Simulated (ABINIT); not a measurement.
# Diamond (Fd-3m, 2 atoms a cell): G0W0 in ABINIT against the plane-wave cutoff

Aim: move the plane-wave cutoff of a G0W0 run on Diamond (Fd-3m, 2 atoms a cell) over a wide range.

Program: ABINIT 10.8.3. Level of theory: LDA and many-body steps on it, plane waves. Results are calculated unless marked as measured.

Report form: the programs' logs are mostly left out.

## 1. The starting structure

Symmetry: Fd-3m, No. 227, cubic system. The conventional cell has a = 3.567 Å, b = 3.567 Å, c = 3.567 Å, α = 90.00°, β = 90.00°, γ = 90.00°. C has 4 C at 1.54 Å nearest.

The cell and positions come from the Crystallography Open Database and are kept as given unless a step says otherwise.

## 2. Empty states on the mesh, 6×6×6 mesh, 84 bands

This step: ABINIT 10.8.3; DFT, LDA, plane waves, norm-conserving pseudopotentials.

The sums over transitions need many empty states on a uniform mesh; this step solves for them.

Input file run.abi:

```
acell 3*1.0 Angstrom
rprim 
  -0.000000000000 1.783370000000 1.783370000000
  1.783370000000 -0.000000000000 1.783370000000
  1.783370000000 1.783370000000 0.000000000000
ntypat 1
znucl 6
natom 2
typat 1 1
xred 
  -0.000000000000 0.000000000000 0.000000000000
  0.250000000000 0.250000000000 0.250000000000
pp_dirpath "pseudos"
pseudos "C.upf"
ecut 37
ngkpt 6 6 6
nshiftk 1
shiftk 0 0 0
kptopt 1
chksymbreak 0
irdden 1
istwfk *1
nband 84
prtvol 0
optdriver 6
gwr_task "HDIAGO"
paral_kgb 0
occopt 1
indata_prefix "in"
outdata_prefix "out"
tmpdata_prefix "tmp"
```

Command:

```
OMP_NUM_THREADS=1 mpirun -n 4 abinit run.abi > log
```

Run time: 6.9 s. Hardware: 4 MPI ranks of Arm Neoverse N1, shared host; peak memory 0.35 GiB; 27 s of CPU time.

This step gave:

```
gap                                                           : 4.162 eV
k of the valence top                                          : 0, 0, 0
k of the conduction bottom                                    : 0.3333, 0.3333, 0
least direct gap                                              : 5.561 eV
k points computed                                             : 16
lowest point of the top converged band, above the valence top : 175.9664 eV
```

On this mesh the gap is 4.162 eV.

The density comes from a self-consistent run that is not shown.

## 3. Empty states on the mesh, 6×6×6 mesh, 30 bands

Edit run.abi of step 2 so:

```diff
@@ -14,3 +14,3 @@
 pseudos "C.upf"
-ecut 37
+ecut 22
 ngkpt 6 6 6
@@ -22,3 +22,3 @@
 istwfk *1
-nband 84
+nband 30
 prtvol 0
```

Elapsed: 2.3 s, on 4 MPI ranks; peak memory 0.07 GiB.

Numbers from this step:

| Property | Result |
| --- | --- |
| gap | 4.012 eV |
| k of the valence top | 0, 0, 0 |
| k of the conduction bottom | 0.3333, 0.3333, 0 |
| least direct gap | 5.577 eV |
| k points computed | 16 |
| lowest point of the top converged band, above the valence top | 53.0337 eV |

On this mesh the gap is 4.012 eV.

## 4. Empty states on the mesh, 6×6×6 mesh, 30 bands

Edit run.abi of step 3 so:

```diff
@@ -14,3 +14,3 @@
 pseudos "C.upf"
-ecut 22
+ecut 30
 ngkpt 6 6 6
```

Wall time 3.5 s (4 MPI ranks); peak memory 0.24 GiB.

Numbers from this step:

```yaml
gap: 4.155 eV
k_of_the_valence_top: 0, 0, 0
k_of_the_conduction_bottom: 0.3333, 0.3333, 0
least_direct_gap: 5.571 eV
k_points_computed: 16
lowest_point_of_the_top_converged_band_above_the_valence_top: 53.2043 eV
```

On this mesh the gap is 4.155 eV.

## 5. Empty states on the mesh, 6×6×6 mesh, 26 bands

Edit run.abi of step 4 so:

```diff
@@ -14,3 +14,3 @@
 pseudos "C.upf"
-ecut 30
+ecut 46
 ngkpt 6 6 6
@@ -20,10 +20,10 @@
 chksymbreak 0
+iscf -2
 irdden 1
 istwfk *1
-nband 30
+nband 26
+nbdbuf 4
+tolwfr 1e-09
+nstep 60
 prtvol 0
-optdriver 6
-gwr_task "HDIAGO"
-paral_kgb 0
-occopt 1
 indata_prefix "in"
```

Run time: 4.3 s. Hardware: 4 MPI ranks; peak memory 0.23 GiB.

Numbers from this step:

```
gap                                                           : 4.161 eV
k of the valence top                                          : 0, 0, 0
k of the conduction bottom                                    : 0.3333, 0.3333, 0
least direct gap                                              : 5.559 eV
k points computed                                             : 16
lowest point of the top converged band, above the valence top : 53.2143 eV
```

On this mesh the gap is 4.161 eV.

## 6. Screening, 6×6×6 mesh, 22 bands, screening to 130.6 eV

The RPA dielectric matrix is built and inverted for each q.

This step: RPA screening on LDA, plane waves, norm-conserving pseudopotentials.

Edit run.abi of step 5 so:

```diff
@@ -14,3 +14,3 @@
 pseudos "C.upf"
-ecut 46
+ecut 22
 ngkpt 6 6 6
@@ -20,10 +20,11 @@
 chksymbreak 0
-iscf -2
-irdden 1
 istwfk *1
-nband 26
-nbdbuf 4
-tolwfr 1e-09
-nstep 60
-prtvol 0
+occopt 1
+irdwfk 1
+optdriver 3
+nband 22
+ecuteps 4.8
+inclvkb 2
+awtr 1
+symchi 1
 indata_prefix "in"
```

Elapsed: 6.2 s, on 4 MPI ranks; peak memory 0.32 GiB.

Numbers from this step:

| Item | Value |
| --- | --- |
| ε∞ with local fields, on this mesh, along the program's q direction | 5.887 |
| the same without local fields | 6.268 |
| plasma frequency | 31.18 eV |
| plane waves in the screening matrix | 51 |

Local fields lower ε∞ by 6 %. On a Γ-centred mesh this coarse the value itself is usually too large, while a short band sum pulls it down.

## 7. 22 Ha

This step: G0W0 on LDA, plane waves, norm-conserving pseudopotentials.

Edit run.abi of step 6 so:

```diff
@@ -23,8 +23,17 @@
 irdwfk 1
-optdriver 3
+optdriver 4
 nband 22
+gwcalctyp 0
+ecutsigx 22
+symsigma 1
+nkptgw 2
+kptgw 
+  0.0000000000 0.0000000000 0.0000000000
+  0.3333333333 0.3333333333 0.0000000000
+bdgw 
+  2 7
+  3 6
 ecuteps 4.8
-inclvkb 2
-awtr 1
-symchi 1
+irdscr 1
+ppmodel 1
 indata_prefix "in"
```

Elapsed: 2.3 s, on 4 MPI ranks; peak memory 0.09 GiB; 8.9 s of CPU time.

Numbers from this step:

* G0W0 gap on the points computed: 5.385 eV
* starting gap on the mesh: 4.012 eV
* k of the valence top: 0, 0, 0
* k of the conduction bottom: 0.3333, 0.3333, 0
* Z at the valence top: 0.834
* Z at the conduction bottom: 0.844
* least direct G0W0 gap on the computed points: 7.344 eV

## 8. Screening, 6×6×6 mesh, 22 bands, screening to 130.6 eV

This step: RPA screening on LDA, plane waves, norm-conserving pseudopotentials.

Edit run.abi of step 7 so:

```diff
@@ -14,3 +14,3 @@
 pseudos "C.upf"
-ecut 22
+ecut 30
 ngkpt 6 6 6
@@ -23,17 +23,8 @@
 irdwfk 1
-optdriver 4
+optdriver 3
 nband 22
-gwcalctyp 0
-ecutsigx 22
-symsigma 1
-nkptgw 2
-kptgw 
-  0.0000000000 0.0000000000 0.0000000000
-  0.3333333333 0.3333333333 0.0000000000
-bdgw 
-  2 7
-  3 6
 ecuteps 4.8
-irdscr 1
-ppmodel 1
+inclvkb 2
+awtr 1
+symchi 1
 indata_prefix "in"
```

Elapsed: 6.2 s, on 4 MPI ranks; peak memory 0.33 GiB.

This step gave:

```
ε∞ with local fields, on this mesh, along the program's q direction : 5.850
the same without local fields                                       : 6.23
plasma frequency                                                    : 31.18 eV
plane waves in the screening matrix                                 : 51
```

## 9. 30 Ha

The self-energy is evaluated for the states that the input lists, and the levels follow from it, in one-shot runs by the linearised quasiparticle equation.

This step: G0W0 on LDA, plane waves, norm-conserving pseudopotentials.

Edit run.abi of step 8 so:

```diff
@@ -23,8 +23,17 @@
 irdwfk 1
-optdriver 3
+optdriver 4
 nband 22
+gwcalctyp 0
+ecutsigx 30
+symsigma 1
+nkptgw 2
+kptgw 
+  0.0000000000 0.0000000000 0.0000000000
+  0.3333333333 0.3333333333 0.0000000000
+bdgw 
+  2 7
+  3 6
 ecuteps 4.8
-inclvkb 2
-awtr 1
-symchi 1
+irdscr 1
+ppmodel 1
 indata_prefix "in"
```

Wall time 2.4 s (4 MPI ranks); peak memory 0.09 GiB; 9.4 s of CPU time.

Numbers from this step:

| Quantity | Value |
| --- | --- |
| G0W0 gap on the points computed | 5.520 eV |
| starting gap on the mesh | 4.155 eV |
| k of the valence top | 0, 0, 0 |
| k of the conduction bottom | 0.3333, 0.3333, 0 |
| Z at the valence top | 0.833 |
| Z at the conduction bottom | 0.843 |
| least direct G0W0 gap on the computed points | 7.339 eV |

The gap on the mesh goes from 4.16 eV to 5.52 eV, a correction of +1.36 eV.

## 10. Screening, 6×6×6 mesh, 22 bands, screening to 130.6 eV

This step: RPA screening on LDA, plane waves, norm-conserving pseudopotentials.

Edit run.abi of step 9 so:

```diff
@@ -14,3 +14,3 @@
 pseudos "C.upf"
-ecut 30
+ecut 37
 ngkpt 6 6 6
@@ -23,17 +23,8 @@
 irdwfk 1
-optdriver 4
+optdriver 3
 nband 22
-gwcalctyp 0
-ecutsigx 30
-symsigma 1
-nkptgw 2
-kptgw 
-  0.0000000000 0.0000000000 0.0000000000
-  0.3333333333 0.3333333333 0.0000000000
-bdgw 
-  2 7
-  3 6
 ecuteps 4.8
-irdscr 1
-ppmodel 1
+inclvkb 2
+awtr 1
+symchi 1
 indata_prefix "in"
```

The job ended after 6.5 s (4 MPI ranks; peak memory 0.34 GiB).

Numbers from this step:

- ε∞ with local fields, on this mesh, along the program's q direction: 5.84
- the same without local fields: 6.219
- plasma frequency: 31.18 eV
- plane waves in the screening matrix: 51

## 11. 37 Ha

This step: G0W0 on LDA, plane waves, norm-conserving pseudopotentials.

Edit run.abi of step 10 so:

```diff
@@ -23,8 +23,17 @@
 irdwfk 1
-optdriver 3
+optdriver 4
 nband 22
+gwcalctyp 0
+ecutsigx 37
+symsigma 1
+nkptgw 2
+kptgw 
+  0.0000000000 0.0000000000 0.0000000000
+  0.3333333333 0.3333333333 0.0000000000
+bdgw 
+  2 7
+  3 6
 ecuteps 4.8
-inclvkb 2
-awtr 1
-symchi 1
+irdscr 1
+ppmodel 1
 indata_prefix "in"
```

It took 2.7 s on 4 MPI ranks; peak memory 0.12 GiB.

This step gave:

```yaml
g0w0_gap_on_the_points_computed: 5.531 eV
starting_gap_on_the_mesh: 4.162 eV
k_of_the_valence_top: 0, 0, 0
k_of_the_conduction_bottom: 0.3333, 0.3333, 0
least_direct_g0w0_gap_on_the_computed_points: 7.332 eV
```

Against the run before, the gap moves by +0.011 eV.

## 12. Screening, 6×6×6 mesh, 22 bands, screening to 130.6 eV

This step: RPA screening on LDA, plane waves, norm-conserving pseudopotentials.

Edit run.abi of step 11 so:

```diff
@@ -14,3 +14,3 @@
 pseudos "C.upf"
-ecut 37
+ecut 46
 ngkpt 6 6 6
@@ -23,17 +23,8 @@
 irdwfk 1
-optdriver 4
+optdriver 3
 nband 22
-gwcalctyp 0
-ecutsigx 37
-symsigma 1
-nkptgw 2
-kptgw 
-  0.0000000000 0.0000000000 0.0000000000
-  0.3333333333 0.3333333333 0.0000000000
-bdgw 
-  2 7
-  3 6
 ecuteps 4.8
-irdscr 1
-ppmodel 1
+inclvkb 2
+awtr 1
+symchi 1
 indata_prefix "in"
```

Elapsed: 6.3 s, on 4 MPI ranks; peak memory 0.34 GiB.

Numbers from this step:

* ε∞ with local fields, on this mesh, along the program's q direction: 5.840
* the same without local fields: 6.220
* plasma frequency: 31.18 eV
* plane waves in the screening matrix: 51

## 13. 46 Ha

This step: G0W0 on LDA, plane waves, norm-conserving pseudopotentials.

Edit run.abi of step 12 so:

```diff
@@ -23,8 +23,17 @@
 irdwfk 1
-optdriver 3
+optdriver 4
 nband 22
+gwcalctyp 0
+ecutsigx 46
+symsigma 1
+nkptgw 2
+kptgw 
+  0.0000000000 0.0000000000 0.0000000000
+  0.3333333333 0.3333333333 0.0000000000
+bdgw 
+  2 7
+  3 6
 ecuteps 4.8
-inclvkb 2
-awtr 1
-symchi 1
+irdscr 1
+ppmodel 1
 indata_prefix "in"
```

Elapsed: 2.7 s, on 4 MPI ranks; peak memory 0.12 GiB.

Numbers from this step:

```yaml
g0w0_gap_on_the_points_computed: 5.531 eV
starting_gap_on_the_mesh: 4.161 eV
k_of_the_valence_top: 0, 0, 0
k_of_the_conduction_bottom: 0.3333, 0.3333, 0
least_direct_g0w0_gap_on_the_computed_points: 7.331 eV
```

Against the run before, the gap moves by +0.000 eV.

## 14. Side by side

Times are wall times on 4 MPI ranks of Arm Neoverse N1, shared host, good to a factor of about two. A run's time includes the screening step that it read.

| run | mesh | bands | screening cutoff (eV) | DFT gap (eV) | gap on the mesh (eV) | direct (eV) | ε∞ used | time |
| --- | --- | --- | --- | --- | --- | --- | --- | --- |
| 22 Ha | 6×6×6 | 22 | 130.6 | 4.012 | 5.385 | 7.344 | 5.89 | 8.5 s |
| 30 Ha | 6×6×6 | 22 | 130.6 | 4.155 | 5.520 | 7.339 | 5.85 | 8.6 s |
| 37 Ha | 6×6×6 | 22 | 130.6 | 4.162 | 5.531 | 7.332 | 5.84 | 9.2 s |
| 46 Ha | 6×6×6 | 22 | 130.6 | 4.161 | 5.531 | 7.331 | 5.84 | 9 s |

## 15. Summary of results

| Quantity | Value |
| --- | --- |
| 22 Ha | 5.385 eV |
| 30 Ha | 5.520 eV |
| 37 Ha | 5.531 eV |
| 46 Ha | 5.531 eV |
| known limits | not at the basis limit; coarse k mesh |

**Reading.** The setting moved: plane-wave cutoff. From 22 Ha to 46 Ha the gap moves by +0.15 eV. It holds to 0.03 eV from 30 Ha on. Bands and screening cutoff are coupled, so a series along one setting does not show full convergence. Bands and cutoff are finite, so the gap is not at the basis limit. The miss can reach some tenths of an eV and take either sign; the mesh is an error of its own. In the G0W0 runs levels were corrected at 2 k points alone, so a gap called «on the mesh» is the least over those, and an edge elsewhere would be missed. The 6×6×6 mesh is coarse for this cell, which bears on the long-range parts of exchange and screening.

[Paths, hosts, dates, memory and timing lines, banners, echoed tables and standing remarks are left out of the program output.]

[Logs are printed without paths, hosts, clocks, repeated set-up lines and the standing remarks that a program may print on its own settings, such as how far it seeks lower states.]

[Runs of the session that timed out or met a known fault of the program may be left out.]

[Hosts, paths, dates, database ids (printed as entryN), source tags and the programs' standing remarks are cut or masked in the printed files.]

[G0W0 gaps are taken among the corrected bands and points alone; a level outside them can change the order at an edge.]

[Where the unnamed code stands beside ABINIT at settings called matched, ABINIT's density can come from a denser mesh and the files from another edition; pairs whose starting gaps differed by over 0.03 eV were left out, so agreement reads better than it is.]
